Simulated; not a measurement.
## C (Fd-3m): Sb_C, q = +1

How does the lattice of C (Fd-3m) respond to Sb_C at charge +1, and which states lie at the filling edge? The model is a cell of 128 host atoms with 1 C taken out and 1 Sb put in.

Method: plane-wave PAW DFT, PBEsol; relaxation and single points of a defect supercell at fixed charge in a uniform background.

## Step 1: The structure

The cell holds 128 atoms: 127 C and 1 Sb. Cell: a = 10.052 Å, b = 10.052 Å, c = 10.052 Å, α = 60.0°, β = 60.0°, γ = 60.0°. It derives from C (space group Fd-3m). Nearest the centre at fractional (0.500, 0.500, 0.500): Sb85 at 0.00 Å, C86 at 1.54 Å, C84 at 1.54 Å, C78 at 1.54 Å, C54 at 1.54 Å, C87 at 2.51 Å, C83 at 2.51 Å, C79 at 2.51 Å. The cell carries charge +1.

Screening for the image-charge correction: ε∞ = 5.87, ε0 = 5.87, from a response run on this crystal (DFPT, PBEsol) at that run's own cell.

The cell's shortest repeat is 10.1 Å.

## Step 2: Relaxing the atoms, PBEsol

Each atom starts 0.05 Å or so off its site in a random direction: a symmetric start keeps its symmetry, and would miss off-centre moves and Jahn–Teller distortions. Forces are taken at one point at (¼, ¼, ¼). The cell holds 1 electron fewer than the neutral one, with a uniform background that keeps it neutral on the whole.

File qp1.relax/input.yaml:

```yaml
crystal:
  lattice:
    - [0.0, 1.77688093, 1.77688093]
    - [1.77688093, 0.0, 1.77688093]
    - [1.77688093, 1.77688093, 0.0]
  atoms:
    - { symbol: C, position: [0.0, 0.0, 0.0] }
    - { symbol: C, position: [0.25, 0.25, 0.25] }
  supercell: [4, 4, 4]
  defects: [{ substitution: { at: 84, symbol: Sb } }]
total_charge: 1
basis:
  ecutwfc: 420
  xc_grid: 2
hamiltonian:
  xc: pbesol
  pseudopotentials: { kind: paw, paw: { folder: soft_1 }, xc_functional: pbe }
kpoints:
  mp_grid: { grid: [1, 1, 1], shift: [0.25, 0.25, 0.25] }
scf:
  occupations: { method: fixed }
  max_iter: 60
output:
  forces: true
  charged_corrections: { epsilon: 5.87, static_epsilon: 5.87 }
relax:
  f_tol: 0.02
  max_steps: 80
  random_displacement: { amplitude: 0.05, seed: 3034 }
checkpoint:
  write: "../qp1.relax.run"
  compress: false
  write_wavefunctions: true
  write_every: 100000
```

Launch:

```bash
dft run input.yaml --threads 4 --pin off --max-ram 7536MiB --backend cpu --events-out ev --progress --plain --runs-dir out
```

Numbers of over 12 decimals in the logs are rounded to 6 here.

Log:

```text
[... repeated set-up lines and file paths are left out, and long positions are rounded to six places ...]
Engine: dft, x86_64-unknown-linux-gnu
Pseudopotentials: kind: paw
Pseudopotential: C, paw, valence charge 4, recommended cutoff 420 eV (normal), soft_1/C.paw
Pseudopotential: Sb, paw, valence charge 15, recommended cutoff 420 eV (normal), soft_1/Sb.paw
Functional definition: PBEsol
  exchange = pbesol_x
  correlation = pbesol_c
Crystal: 128 atoms, lattice volume = 718.100 Å³
Basis set: ecut = 420 eV, 14163 PW (Γ), exchange–correlation on 144×144×144 points (8 copies of the dense FFT grid, shifted against one another)
Bands: 389, of which v1, the nominal top of the filled ones, is band 261 counted from 1 (260 counted from 0)
Symmetry: 1 space group operations
k-points: 1
Non-local potential: C, projectors of the file, l = 0: 2, l = 1: 2, l = 2: 1
Non-local potential: Sb, projectors of the file, l = 0: 2, l = 1: 2, l = 2: 2, l = 3: 1
PAW form: soft (Blöchl's): semilocal exchange-correlation on the pseudo side does not see the compensation charge
PAW frozen core: C, regenerated for the run's functional, and the local potential with it (the file was generated under x = pbe(κ = 0.804, μ = 0.219515), c = pbe(β = 0.066725))
PAW frozen core: Sb, regenerated for the run's functional, and the local potential with it (the file was generated under x = pbe(κ = 0.804, μ = 0.219515), c = pbe(β = 0.066725))
PAW one-centre angular grid: C, 110 points (default); XC on 64 Gauss nodes
PAW one-centre angular grid: Sb, 590 points (default); XC on 64 Gauss nodes
Initial density: superposition of atomic densities (chi_scale 0.1, normalization cell, long waves kept (reshape's long-wave potential 0.25 eV rms))
Initial wavefunctions: pseudopotential atomic-orbital guess
Functional: x = pbesol(κ = 0.804, μ = 0.123457), c = pbesol(β = 0.046)
SCF iter   1: F=—  HF=-37749.942164 eV  |F-HF|=—  |Δ(HF+E_count)|=         —  Δρ=1.48e-1  dr2=1.18e2  ethr=3.10e-3  ⟨swp⟩=5.0  Hψ=1318  notcnv=0  defer=126
preconditioner: auto → Resta (q_TF=auto, 2.587 Å⁻¹)  ε∞=4.3  [insulator: Δε(μ)=4.366 eV  Ē_g=17.225 eV  n_scr=180 (ndim 8)  ℏωp=31.4 eV  f_vac=0.000  ε∞_Penn≈4.3]
SCF iter   2: F=—  HF=-37717.976641 eV  |F-HF|=—  |Δ(HF+E_count)|=    3.20e1  Δρ=7.76e-2  dr2=3.18e1  ethr=3.10e-3  ⟨swp⟩=3.0  Hψ=673  notcnv=0  defer=124
SCF iter   3: F=—  HF=-37705.883430 eV  |F-HF|=—  |Δ(HF+E_count)|=    1.21e1  Δρ=1.04e-2  dr2=6.56e-1  ethr=3.10e-3  ⟨swp⟩=3.0  Hψ=538  notcnv=0  defer=125
SCF iter   4: F=—  HF=-37705.835967 eV  |F-HF|=—  |Δ(HF+E_count)|=   4.75e-2  Δρ=3.32e-3  dr2=3.75e-2  ethr=1.26e-4  ⟨swp⟩=3.0  Hψ=663  notcnv=0  defer=126
SCF iter   5: F=—  HF=-37705.862631 eV  |F-HF|=—  |Δ(HF+E_count)|=   2.67e-2  Δρ=8.21e-4  dr2=3.83e-3  ethr=7.18e-6  ⟨swp⟩=2.0  Hψ=533  notcnv=0  defer=126
SCF iter   6: F=—  HF=-37705.861975 eV  |F-HF|=—  |Δ(HF+E_count)|=   6.56e-4  Δρ=1.49e-4  dr2=9.86e-5  ethr=7.34e-7  ⟨swp⟩=3.0  Hψ=543  notcnv=0  defer=126
SCF iter   7: F=-37705.862007 eV  HF=-37705.862008 eV  |F-HF|=1.50e-6  |Δ(HF+E_count)|=   3.34e-5  Δρ=3.96e-5  dr2=6.73e-6  ethr=1.92e-9  ⟨swp⟩=6.0  Hψ=1325  notcnv=0
SCF 1 converged in 7 iterations: F = -37705.862007 eV  dr2 = 6.73e-6
  greatest PAW one-centre occupation: 1.001 electrons in one spin orbital (limit 2), on the Sb atom at site 84 (counted from 0), in its partial waves of l = 2
relax step   1: F+E_penalty+E_count = -37705.86200662 eV  Δ(F+E_penalty+E_count) = +0.000e0 eV  max|allowed force component| = 2.383e1 eV/Å  Δτ_max = 0.0000 Å  (7 SCF iters, dr2 threshold 1.00e-5 eV, accepted)
[... the SCF cycles and remarks between the steps are left out from here to the last step ...]
relax step   2: F+E_penalty+E_count = -37725.91565063 eV  Δ(F+E_penalty+E_count) = -2.005e1 eV  max|allowed force component| = 8.425e0 eV/Å  Δτ_max = 0.1964 Å  (5 SCF iters, dr2 threshold 1.00e-4 eV, accepted)
relax step   3: F+E_penalty+E_count = -37731.98518944 eV  Δ(F+E_penalty+E_count) = -6.070e0 eV  max|allowed force component| = 5.224e-1 eV/Å  Δτ_max = 0.1657 Å  (5 SCF iters, dr2 threshold 1.00e-4 eV, accepted)
relax step   4: F+E_penalty+E_count = -37732.17677266 eV  Δ(F+E_penalty+E_count) = -1.916e-1 eV  max|allowed force component| = 1.161e-1 eV/Å  Δτ_max = 0.0214 Å  (5 SCF iters, dr2 threshold 1.71e-5 eV, accepted)
relax step   5: F+E_penalty+E_count = -37732.18003538 eV  Δ(F+E_penalty+E_count) = -3.263e-3 eV  max|allowed force component| = 1.701e-2 eV/Å  Δτ_max = 0.0032 Å  (4 SCF iters, dr2 threshold 8.42e-7 eV, accepted)
iter 1 solved again at ethr=4.00e-11 eV; its pass at ethr=3.10e-3 eV (dr2=2.09e-7 eV) is discarded
SCF iter   1: F=—  HF=-37732.180032 eV  |F-HF|=—  |Δ(HF+E_count)|=         —  Δρ=6.52e-6  dr2=2.09e-7  ethr=4.00e-11  ⟨swp⟩=1.0  Hψ=870  notcnv=0  defer=119
SCF iter   2: F=-37732.180035 eV  HF=-37732.180035 eV  |F-HF|=3.56e-9  |Δ(HF+E_count)|=   3.91e-6  Δρ=3.49e-6  dr2=5.61e-8  ethr=1.92e-11  ⟨swp⟩=2.0  Hψ=1176  notcnv=0
SCF 6 converged in 2 iterations: F = -37732.180035 eV  dr2 = 5.61e-8
relax step   6: F+E_penalty+E_count = -37732.18003543 eV  Δ(F+E_penalty+E_count) = -4.312e-8 eV  max|allowed force component| = 1.701e-2 eV/Å  Δτ_max = 0.0000 Å  (2 SCF iters, accepted)
NSCF: frozen V_eff on 1 k-points
the band table was solved once a step of the walk had ended and its energy, with any forces and stress, was formed, with the checks that follow a solve (1838 applications of the Hamiltonian). They found nothing against the state; [...]
SCF converged after 2 iterations
Free energy (F): -37732.180035 eV
Harris-Foulkes:  -37732.180035 eV  (|F-HF|=3.56e-9)
Internal energy: -37732.180035 eV  (E = F + TS)
E sigma→0 (E₀):  -37732.180035 eV
Fermi energy:    13.830216 eV
--- Per-component energies (eV) ---
  E_band       = 2329.540512
  E_kinetic    = 11658.460975
  E_local      = -8253.861820  (includes V_loc(G=0)·N_el)
  E_nonlocal   = 3319.479574
  E_hartree    = 2269.328342
  E_xc         = -6133.458172
  E_vxc        = -7568.610265  (∫ρ·V_xc dr)
  E_paw        = -16681.108075  (= ΣΔE_a)
  E_vpaw       = -1364.584770  (= ΣTr[D̂ρ^β])
  E_aug_tail   = 0.002741  (compensation charges beyond the density's cutoff)
  E_ewald      = -23914.035218
  E_core_change = 3.011617  (= ΣΔE_core)
  E_smearing   = -0.000000  (= −TS)
  E_closure    = 0.000000  (closes the sum)
  E_deformation_potential = 22.269332  (in the stress; not in F)
  Σ components = -37732.180035   (vs F -37732.180035, Δ=0.00e0)
--- Forces (eV/Å), atoms counted from 1 ---
  atom   1  C     -0.00165083    -0.00144582    -0.00155024
  atom   2  C      0.00008301     0.00159011     0.00060864
  [... 50 atoms left out ...]
  atom  53  C     -0.00379482    -0.01019695     0.00176055
  atom  54  C     -0.00221905     0.00958768     0.01177065
  atom  55  C      0.00296474    -0.00271561    -0.01058129
  [... 22 atoms left out ...]
  atom  78  C     -0.00028989    -0.00950696     0.01624884
  [... 4 atoms left out ...]
  atom  83  C     -0.00773608    -0.00507479    -0.00262168
  atom  84  C      0.00838452     0.01701123    -0.00062698
  atom  85  Sb    -0.00030449    -0.00943581    -0.00986028
  atom  86  C      0.00656371     0.00834193    -0.00057721
  [... 22 atoms left out ...]
  atom 109  C     -0.00259966     0.00662339    -0.00254520
  [... 7 atoms left out ...]
  atom 117  C     -0.00431316     0.00802912     0.00341822
  [... 11 atoms left out ...]
  max |Σ_I F_I| component: 4.00e-5 eV/Å
--- Charged-cell corrections in eV (Makov–Payne, q = +1.000 e, ε = 5.870) ---
  F (periodic)     = -37732.180035  (uncorrected; the corrections below are reported, never added to it)
  E_corr1          = +0.395605  (monopole, q²α_M/2εL)
  F Makov-Payne    = -37731.784431  (F + E_corr1; no measured alignment; for a localised charge, not one spread in a band: unchecked)
  no potential alignment in this run, which stands beside a crystal: run the host's input off dft write-host-input, and read the two finished runs by dft place-levels (neither reads a slab, a wire or a sheet, whose cell leaves a vacuum)
--- Band table (eV) ---
  k-point 0: bands = ["-15.7935", "-15.7901", "-15.7901", "-15.5868", [... 381 left out ...] "24.7755", "24.7759", "24.7815", "24.8651"]
--- Relaxed structure (6 steps of the walk, 6 accepted, 0 SCFs on fresh bases) ---
  F+E_penalty+E_count = -37732.18003543 eV   max|allowed force component| = 1.701e-2 eV/Å
  atoms:
    - { symbol: C, position: [-9.360289707413576e-5, -0.000177, 0.000214] }
    - { symbol: C, position: [0.062404, 0.062327, 0.062720] }
    [... 50 atoms left out ...]
    - { symbol: C, position: [0.240985, 0.500910, 0.501328] }
    - { symbol: C, position: [0.272871, 0.575409, 0.575802] }
    - { symbol: C, position: [0.240746, 0.501089, 0.756787] }
    [... 22 atoms left out ...]
    - { symbol: C, position: [0.575490, 0.272739, 0.575872] }
    [... 4 atoms left out ...]
    - { symbol: C, position: [0.500989, 0.500939, 0.241287] }
    - { symbol: C, position: [0.575468, 0.575452, 0.273132] }
    - { symbol: Sb, position: [0.500159, 0.500009, 0.500401] }
    - { symbol: C, position: [0.575948, 0.575897, 0.576238] }
    [... 22 atoms left out ...]
    - { symbol: C, position: [0.756491, 0.240644, 0.501471] }
    [... 7 atoms left out ...]
    - { symbol: C, position: [0.756471, 0.501229, 0.501585] }
    [... 11 atoms left out ...]
```

Run time: 2.9 min. Hardware: 4 threads of AMD EPYC 7571, shared host; peak memory 2 GiB; 11 min of CPU time.

Relaxation path:

```
step  energy less that of the first step (eV)  largest force component (eV/Å)
   1                                   0.0000                         23.8292
   2                                 -20.0536                          8.4249
   3                                 -26.1232                          0.5224
   4                                 -26.3148                          0.1161
   5                                 -26.3180                          0.0170
   6                                 -26.3180                          0.0170
```

The atoms that moved most (Å, from the sites as typed, ahead of the random displacement, the mean shift of all atoms taken out):

```
atom      dx      dy      dz  length
 C86   0.192   0.192   0.192   0.333
 C78  -0.188   0.186  -0.189   0.325
 C84  -0.189  -0.189   0.186   0.325
 C54   0.185  -0.188  -0.189   0.325
 C93   0.056   0.019   0.056   0.082
 C79  -0.019   0.055  -0.057   0.082
C117   0.019   0.056   0.056   0.082
 C87   0.056   0.056   0.019   0.082
```

The largest force component ends at 0.0170 eV/Å, within the tolerance of 0.02 eV/Å. The energy fell by 26.32 eV, counted from the randomly displaced start.

Neighbours of Sb85 at the end:

```
atom  distance (Å)
 C84         1.865
 C78         1.865
 C54         1.865
 C86         1.867
C117         2.588
 C87         2.589
 C93         2.589
C115         2.592
C109         2.592
 C91         2.592
 C79         2.592
 C55         2.592
 C61         2.592
 C77         2.595
 C83         2.596
 C53         2.596
```

(Part 1 of 2 ends here.)

[Logs are printed without paths, hosts, clocks, repeated set-up lines and the standing remarks that a program may print on its own settings, such as how far it seeks lower states.]

[Hosts, paths, dates, database ids (printed as entryN), source tags and the programs' standing remarks are cut or masked in the printed files.]

[A defect's name tells the site on which it was built; relaxed atoms can leave that site.]

[For some hosts the program warned that the k-mesh of the response run may be too coarse for force constants and the static dielectric constant; such warnings are not shown here.]
